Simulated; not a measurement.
# The gap of CaSnO3 (R-3): a ladder of methods and an error budget, part 2 of 2

Wanted: the gap of CaSnO3 (R-3) by functionals, hybrids and G0W0, carried to the basis limit, with what remains uncertain.

Density functionals, hybrids, G0W0, plane waves, PAW. Known limits of the many-body steps: not at the basis limit; no spin-orbit coupling.

So far. Step 4 (HSE06): The gap stands +1.79 eV against LDA. Step 5 (G0W0, 4×4×4 mesh, 396 empty bands, screening to 120 eV …): The gap on the mesh goes from 3.27 eV to 5.09 eV, a correction of +1.82 eV. Between the two edge states, bare exchange in place of the xc potential would open the gap by 9.77 eV, and correlation takes back 7.96 eV. The start differs from the 3.24 eV found before because this mesh misses an edge (the files differ too).

In doubt: masses and optical values from hybrid runs of this build are listed as unsure (step 8), which bears on the screening that GW takes from such a start.

### Step 6. G0W0, 4×4×4 mesh, 853 empty bands, screening to 200 eV, hard PAW files

Level of this step: G0W0 on LDA, plane waves, PAW.

Another rung: the empty bands reach about as high as the screening cutoff, so the two stay in balance.

input.yaml reads:

```yaml
crystal:
  lattice:
    - [2.7435189152, 1.5839713842, 5.0955018022]
    - [-2.7435189152, 1.5839713842, 5.0955018022]
    - [0.0, -3.1679427685, 5.0955018022]
  atoms:
    - { symbol: Ca, position: [0.633, 0.633, 0.633] }
    - { symbol: Ca, position: [0.367, 0.367, 0.367] }
    - { symbol: Sn, position: [0.8447, 0.8447, 0.8447] }
    - { symbol: Sn, position: [0.1553, 0.1553, 0.1553] }
    - { symbol: O, position: [0.8, 0.04, 0.447] }
    - { symbol: O, position: [0.04, 0.447, 0.8] }
    - { symbol: O, position: [0.447, 0.8, 0.04] }
    - { symbol: O, position: [0.2, 0.96, 0.553] }
    - { symbol: O, position: [0.96, 0.553, 0.2] }
    - { symbol: O, position: [0.553, 0.2, 0.96] }
kpoints:
  mp_grid: { grid: [4, 4, 4] }
hamiltonian:
  xc: lda
  pseudopotentials: { kind: paw, source: dft }
scf:
  occupations: { method: fixed }
gw:
  n_empty_bands: 853
  ecut_chi: 200
  qp_bands: [v2, c2]
  qp_kpoints: band_edges
  screening: { model: contour_deformation }
```

On the command line:

```console
$ dft run input.yaml --threads 3 --pin off --max-ram 64512MiB --backend cuda --events-out ev --progress --plain --runs-dir out --devices 1 --max-vram 24GiB  # rebuilt from the run's record
```

Numbers of over 12 decimals in the logs are rounded to 6 here.

Log:

```text
GPUs: using 1 of 1 available (devices: 1).
[...]
GPU FFT provider: cuFFT
GPU libraries: cuBLAS 13.8.2, cuFFT 12.4.0, cuSOLVER 12.3.4
Crystal: 10 atoms, lattice volume = 132.860 Å³
Basis set: ecut = 930 eV, 8575 PW (Γ)
Bands: 60, of which v1, the nominal top of the filled ones, is band 50 counted from 1 (49 counted from 0)
Symmetry: 6 space group operations
[...]
k-points: 14 of 64
[...]
1    52     14.4660    -7.4388    -5.0078   -14.1284  0.8195    16.1816    16.1478  root
[...]
13    49      8.0241   -26.3061     4.1868   -21.1231  0.7581     7.0146     7.0279  root
    13    50      8.0241   -26.3061     4.1868   -21.1231  0.7581     7.0146     7.0279  root
    13    51     12.8956   -13.6684    -3.9616   -18.8404  0.8107    14.1173    14.1059  root
    13    52     14.6157   -10.6665    -4.0931   -15.8763  0.8129    15.7447    15.7323  root
[key lines of the parts left out:]
SCF converged after 9 iterations
Free energy (F): -26045.913703 eV
Fermi energy:    8.224944 eV
```

Run time: 2.1 min. Hardware: 1 × NVIDIA H100 80GB HBM3 (shared by 3 runs) with 3 threads of AMD EPYC 7R13 (Zen 3), shared host; peak memory 5.1 GiB; 4 min of CPU time.

Numbers from this step:

```
bands summed                                 : 903
RPA ε∞ on this mesh (eigenvalues)            : 3.399, 3.781, 3.781
plane waves in the screening matrix          : 851
G0W0 gap on the mesh                         : 5.238 eV
k of the valence top                         : 0, 0.25, 0.25
k of the conduction bottom                   : 0, 0, 0
starting gap on the mesh                     : 3.271 eV
least direct G0W0 gap on the computed points : 5.544 eV
```

Against the run with 4×4×4 mesh, 396 empty bands, screening to 120 eV, hard PAW files, the gap moves by +0.14 eV.

### Step 7. G0W0, 4×4×4 mesh, 1567 empty bands, screening to 300 eV, hard PAW files

Edit input.yaml of step 6 so:

```diff
@@ -24,4 +24,4 @@
 gw:
-  n_empty_bands: 853
-  ecut_chi: 200
+  n_empty_bands: 1567
+  ecut_chi: 300
   qp_bands: [v2, c2]
```

Log:

```text
GPUs: using 1 of 1 available (devices: 1).
[...]
GPU FFT provider: cuFFT
GPU libraries: cuBLAS 13.8.2, cuFFT 12.4.0, cuSOLVER 12.3.4
Crystal: 10 atoms, lattice volume = 132.860 Å³
Basis set: ecut = 930 eV, 8575 PW (Γ)
Bands: 60, of which v1, the nominal top of the filled ones, is band 50 counted from 1 (49 counted from 0)
Symmetry: 6 space group operations
[...]
k-points: 14 of 64
[...]
GPU buffer pool allocated for 373248 grid points (all kernels)
[...]
SCF iter   1: F=—  HF=-26049.722674 eV  |F-HF|=—  |Δ(HF+E_count)|=         —  Δρ=7.78e-2  dr2=1.11e1  ethr=3.10e-3  ⟨swp⟩=6.1  Hψ=3127  notcnv=0  defer=101
[...]
SCF iter   9: F=-26045.913703 eV  HF=-26045.913703 eV  |F-HF|=1.54e-9  |Δ(HF+E_count)|=   4.87e-8  Δρ=4.79e-6  dr2=3.46e-8  ethr=1.00e-10  ⟨swp⟩=13.9  Hψ=4618  notcnv=0
SCF 1 converged in 9 iterations: F = -26045.913703 eV  dr2 = 3.46e-8
[...]
G₀W₀ screening: q 1/14
[... further progress lines ...]
[...]
SCF converged after 9 iterations
Free energy (F): -26045.913703 eV
[...]
Internal energy: -26045.913703 eV  (E = F + TS)
E sigma→0 (E₀):  -26045.913703 eV
Fermi energy:    8.224944 eV
[...]
--- Band table (eV; the first three rows and the last of 14) ---
  k-point 0: bands = [... 46 lower, 7.8571, 7.8758, 7.9063, 7.9063, 11.4958, 14.7179, 14.9512, 14.9512, ... 6 higher]
  k-point 1: bands = [... 46 lower, 7.8444, 7.9195, 8.0037, 8.1161, 12.5310, 14.4660, 14.6588, 14.7778, ... 6 higher]
  k-point 2: bands = [... 46 lower, 7.8914, 8.0015, 8.0269, 8.0428, 13.7754, 14.2844, 14.7201, 14.7441, ... 6 higher]
  k-point 13: bands = [... 46 lower, 8.0184, 8.0184, 8.0241, 8.0241, 12.8956, 14.6157, 15.1373, 15.1373, ... 6 higher]
[...]
0    49      7.9063   -25.9216     3.9369   -20.8055  0.7573     6.7078     6.7271  root
     0    50      7.9063   -25.9216     3.9369   -20.8055  0.7573     6.7078     6.7271  root
     0    51     11.4958   -11.4258    -3.7374   -16.0001  0.8259    12.3370    12.3327  root
     0    52     14.7179    -7.6402    -5.2816   -14.6080  0.8126    16.4406    16.4041  root
     1    49      8.0037   -25.8926     4.0413   -20.6625  0.7552     6.7951     6.8150  root
     1    50      8.1161   -26.2845     3.9367   -21.1762  0.7571     6.9260     6.9445  root
     1    51     12.5310   -12.7011    -3.8311   -17.4527  0.8142    13.4573    13.4514  root
     1    52     14.4660    -7.4388    -5.1023   -14.1284  0.8190    16.0830    16.0532  root
     2    49      8.0269   -25.9245     4.0896   -20.6225  0.7559     6.7937     6.8145  root
     2    50      8.0428   -25.7613     4.1607   -20.3807  0.7538     6.8015     6.8230  root
     2    51     13.7754   -12.8530    -4.4275   -18.4545  0.8057    14.9619    14.9494  root
     2    52     14.2844    -9.3498    -4.9706   -15.8089  0.8161    15.7967    15.7728  root
     3    49      8.0573   -26.0688     3.9894   -20.8915  0.7563     6.8501     6.8696  root
     3    50      8.2143   -26.3370     4.0105   -21.1369  0.7566     7.0056     7.0247  root
     3    51     12.6268   -12.7340    -3.9346   -17.6436  0.8140    13.6086    13.6019  root
     3    52     14.3062    -7.2617    -5.0737   -13.9082  0.8211    15.9076    15.8789  root
     4    49      8.0743   -26.2141     3.9900   -21.0506  0.7559     6.8819     6.9008  root
     4    50      8.2056   -26.1059     4.0988   -20.7948  0.7555     6.9730     6.9935  root
     4    51     13.6344   -12.5965    -4.4665   -18.2763  0.8087    14.8608    14.8477  root
     4    52     14.1936    -8.5996    -5.0169   -15.1373  0.8195    15.7396    15.7144  root
     5    49      8.0558   -26.1220     4.0014   -20.9385  0.7563     6.8546     6.8738  root
     5    50      8.1990   -26.2072     4.0759   -20.9264  0.7555     6.9741     6.9942  root
     5    51     13.4776   -12.2815    -4.3818   -17.8392  0.8106    14.6654    14.6535  root
     5    52     14.3095    -7.6893    -4.9444   -14.1187  0.8195    15.8194    15.7945  root
[...]
12    49      8.0099   -26.0950     4.0046   -20.9039  0.7566     6.8040     6.8235  root
    12    50      8.1236   -26.0703     4.0595   -20.8081  0.7559     6.9008     6.9209  root
    12    51     13.8207   -11.6993    -4.7859   -17.8887  0.8118    15.2433    15.2243  root
    12    52     14.1773   -10.7709    -4.9092   -17.1316  0.8104    15.6508    15.6286  root
    13    49      8.0241   -26.3061     4.0015   -21.1231  0.7562     6.8234     6.8426  root
    13    50      8.0241   -26.3061     4.0015   -21.1231  0.7562     6.8234     6.8426  root
    13    51     12.8956   -13.6684    -4.1120   -18.8404  0.8095    13.9641    13.9556  root
    13    52     14.6157   -10.6665    -4.2154   -15.8763  0.8120    15.6197    15.6101  root
```

It took 5 min on 1 × NVIDIA H100 80GB HBM3 (shared by 3 runs) with 3 threads; peak memory 11 GiB.

This step gave:

```
bands summed                                 : 1617
RPA ε∞ on this mesh (eigenvalues)            : 3.393, 3.773, 3.773
plane waves in the screening matrix          : 1581
q-points in the mesh                         : 64
G0W0 gap on the mesh                         : 5.308 eV
k of the valence top                         : 0, 0.25, 0.25
k of the conduction bottom                   : 0, 0, 0
starting gap on the mesh                     : 3.271 eV
Z at the valence top                         : 0.7566
Z at the conduction bottom                   : 0.8259
least direct G0W0 gap on the computed points : 5.606 eV
```

Against the run with 4×4×4 mesh, 853 empty bands, screening to 200 eV, hard PAW files, the gap moves by +0.07 eV.

Limits: finite bands, cutoff and mesh; no spin-orbit coupling. v1 is the top filled band, c1 the lowest empty one. The levels before and after the correction (eV, zero at the valence-band top of each column):

```
           conduction bottom  valence top
Kohn-Sham               3.27         0.00
     G0W0               5.31         0.00
```

```
                      level  occupation  energy (eV)
Kohn-Sham           Γ v2-v1           2       -0.319
Kohn-Sham              Γ c1           0        3.271
Kohn-Sham              Γ c2           0        6.493
Kohn-Sham  (0 0.25 0.25) v2           2       -0.168
Kohn-Sham  (0 0.25 0.25) v1           2       -0.011
Kohn-Sham  (0 0.25 0.25) c1           0        4.402
Kohn-Sham  (0 0.25 0.25) c2           0        6.081
     G0W0           Γ v2-v1           2       -0.298
     G0W0              Γ c1           0        5.308
     G0W0              Γ c2           0        9.379
     G0W0  (0 0.25 0.25) v2           2       -0.155
     G0W0  (0 0.25 0.25) v1           2        0.000
     G0W0  (0 0.25 0.25) c1           0        6.577
     G0W0  (0 0.25 0.25) c2           0        8.854
```

The parts of the quasiparticle energy at the two band edges (eV; QP = start + Σx + Σc − Vxc):

```
       run               edge  start      Σx     Σc     Vxc     Z     QP
 446 bands        valence top   8.21  -26.34   4.49  -21.14  0.76   7.50
 446 bands  conduction bottom  11.50  -11.43  -3.47  -16.00  0.83  12.60
 903 bands        valence top   8.21  -26.34   4.20  -21.14  0.76   7.21
 903 bands  conduction bottom  11.50  -11.43  -3.62  -16.00  0.83  12.45
1617 bands        valence top   8.21  -26.34   4.01  -21.14  0.76   7.02
1617 bands  conduction bottom  11.50  -11.43  -3.74  -16.00  0.83  12.33
```

### Step 8. G0W0@HSE06, 4×4×4 mesh, 853 empty bands, screening to 200 eV, hard PAW files

The same correction from a different start measures what one shot leaves open. Bands and cutoff differ from the step before, so it is read against an earlier run that matches them.

This step: G0W0 on HSE06, plane waves, PAW.

Edit input.yaml of step 7 so:

```diff
@@ -19,3 +19,3 @@
 hamiltonian:
-  xc: lda
+  xc: hse06
   pseudopotentials: { kind: paw, source: dft }
@@ -24,4 +24,4 @@
 gw:
-  n_empty_bands: 1567
-  ecut_chi: 300
+  n_empty_bands: 853
+  ecut_chi: 200
   qp_bands: [v2, c2]
```

Log:

```text
GPUs: using 1 of 1 available (devices: 1).
[...]
GPU FFT provider: cuFFT
GPU libraries: cuBLAS 13.8.2, cuFFT 12.4.0, cuSOLVER 12.3.4
Crystal: 10 atoms, lattice volume = 132.860 Å³
Basis set: ecut = 930 eV, 8575 PW (Γ)
Bands: 60, of which v1, the nominal top of the filled ones, is band 50 counted from 1 (49 counted from 0)
Symmetry: 6 space group operations
[...]
k-points: 14 of 64
[...]
1    51     13.5742   -11.5943    -3.5546   -15.7599  0.8498    14.1869    14.1852  root
     1    52     15.7707    -6.9031    -4.3664   -12.1595  0.8550    16.6662    16.6607  root
[...]
13    49      7.2704   -26.4817     3.6724   -22.3317  0.7983     6.7909     6.7928  root
    13    50      7.2704   -26.4817     3.6724   -22.3317  0.7983     6.7909     6.7928  root
    13    51     14.0143   -12.7606    -3.7816   -17.2704  0.8451    14.7451    14.7425  root
    13    52     15.7349    -9.4986    -3.7447   -13.8058  0.8490    16.2992    16.2974  root
[key lines of the parts left out:]
Free energy (F): -26504.807662 eV
Fermi energy:    7.456746 eV
```

Elapsed: 7 min, on 1 × NVIDIA H100 80GB HBM3 (shared by 3 runs) with 3 threads; peak memory 6.1 GiB.

Numbers from this step:

| Property | Result |
| --- | --- |
| bands summed | 903 |
| RPA ε∞ on this mesh (eigenvalues) | 2.756, 3.017, 3.017 |
| plane waves in the screening matrix | 851 |
| G0W0 gap on the mesh | 6.039 eV |
| k of the valence top | 0, 0.25, 0.25 |
| k of the conduction bottom | 0, 0, 0 |
| starting gap on the mesh | 5.045 eV |
| least direct G0W0 gap on the computed points | 6.354 eV |

Against the run with 4×4×4 mesh, 853 empty bands, screening to 200 eV, hard PAW files on LDA, the gap moves by +0.80 eV, while the start moved by +1.77 eV.

### Step 9. The ladder

Times are wall times on 1 × NVIDIA H100 80GB HBM3 (shared by 3 runs) with 3 threads of AMD EPYC 7R13 (Zen 3), shared host, good to a factor of about two. G0W0 rows are gaps on the mesh, lowered by the amount that the mesh misses the start's edges, a rough step that assumes the same correction there.

```
                                 level  gap (eV)  least direct gap (eV)     time
                                   LDA      3.24                   3.59      3 s
                               LDA+SOC      3.24                   3.58    8.8 s
                                 HSE06      5.03                   5.33     30 s
  G0W0@LDA (396 empty bands, hard PAW)      5.06                      -     53 s
  G0W0@LDA (853 empty bands, hard PAW)      5.21                      -  2.1 min
 G0W0@LDA (1567 empty bands, hard PAW)      5.28                      -    5 min
G0W0@HSE06 (853 empty bands, hard PAW)      6.02                      -    7 min
```

### Step 10. Adding up the best estimate

```
                                                                   term      eV  running total (eV)
                                             G0W0 on the mesh, top rung   5.308               5.308
to the limit, by a line in one over the bands through the two top rungs  +0.088               5.396
                band edges off the mesh (read on other files, so rough)  −0.031               5.366
                                            spin-orbit change, from LDA  +0.003               5.369
```

Changes that are not added in, each against a run with equal bands and cutoff:

```
     change     eV
start HSE06  +0.80
```

### Step 11. Summary of results

| Property | Result |
| --- | --- |
| LDA gap | 3.24 eV, indirect |
| HSE06 | 5.03 eV |
| G0W0, top rung on the mesh | 5.31 eV |
| best estimate, G0W0@LDA with spin-orbit change | 5.37 eV |
| GW settings of the top rung | 4×4×4 mesh, 1567 empty bands, screening to 300 eV, hard PAW files |
| known limits | one-shot GW, static lattice; one k mesh, untested |

In words: The best estimate for G0W0@LDA is 5.37 eV, indirect by LDA+SOC, against 3.24 eV at the start (both with spin-orbit coupling). The pair of rungs below gives a limit −0.02 eV away. The term for edges off the mesh assumes that the correction there equals that on the mesh, which is rough. Of the changes left open the largest, +0.80 eV, comes from starting at HSE06. Among the functionals HSE06 comes nearest: −0.34 eV from the estimate. All runs took 16 min, 96 % of it in G0W0.

[Paths, hosts, dates, memory and timing lines, banners, echoed tables and standing remarks are left out of the program output.]

[Logs are printed without paths, hosts, clocks, repeated set-up lines and the standing remarks that a program may print on its own settings, such as how far it seeks lower states.]

[Runs of the session that timed out or met a known fault of the program may be left out.]

[Cells called generated may have been cut or substituted from an entry of the Crystallography Open Database or the Materials Project.]

[Hosts, paths, dates, database ids (printed as entryN), source tags and the programs' standing remarks are cut or masked in the printed files.]
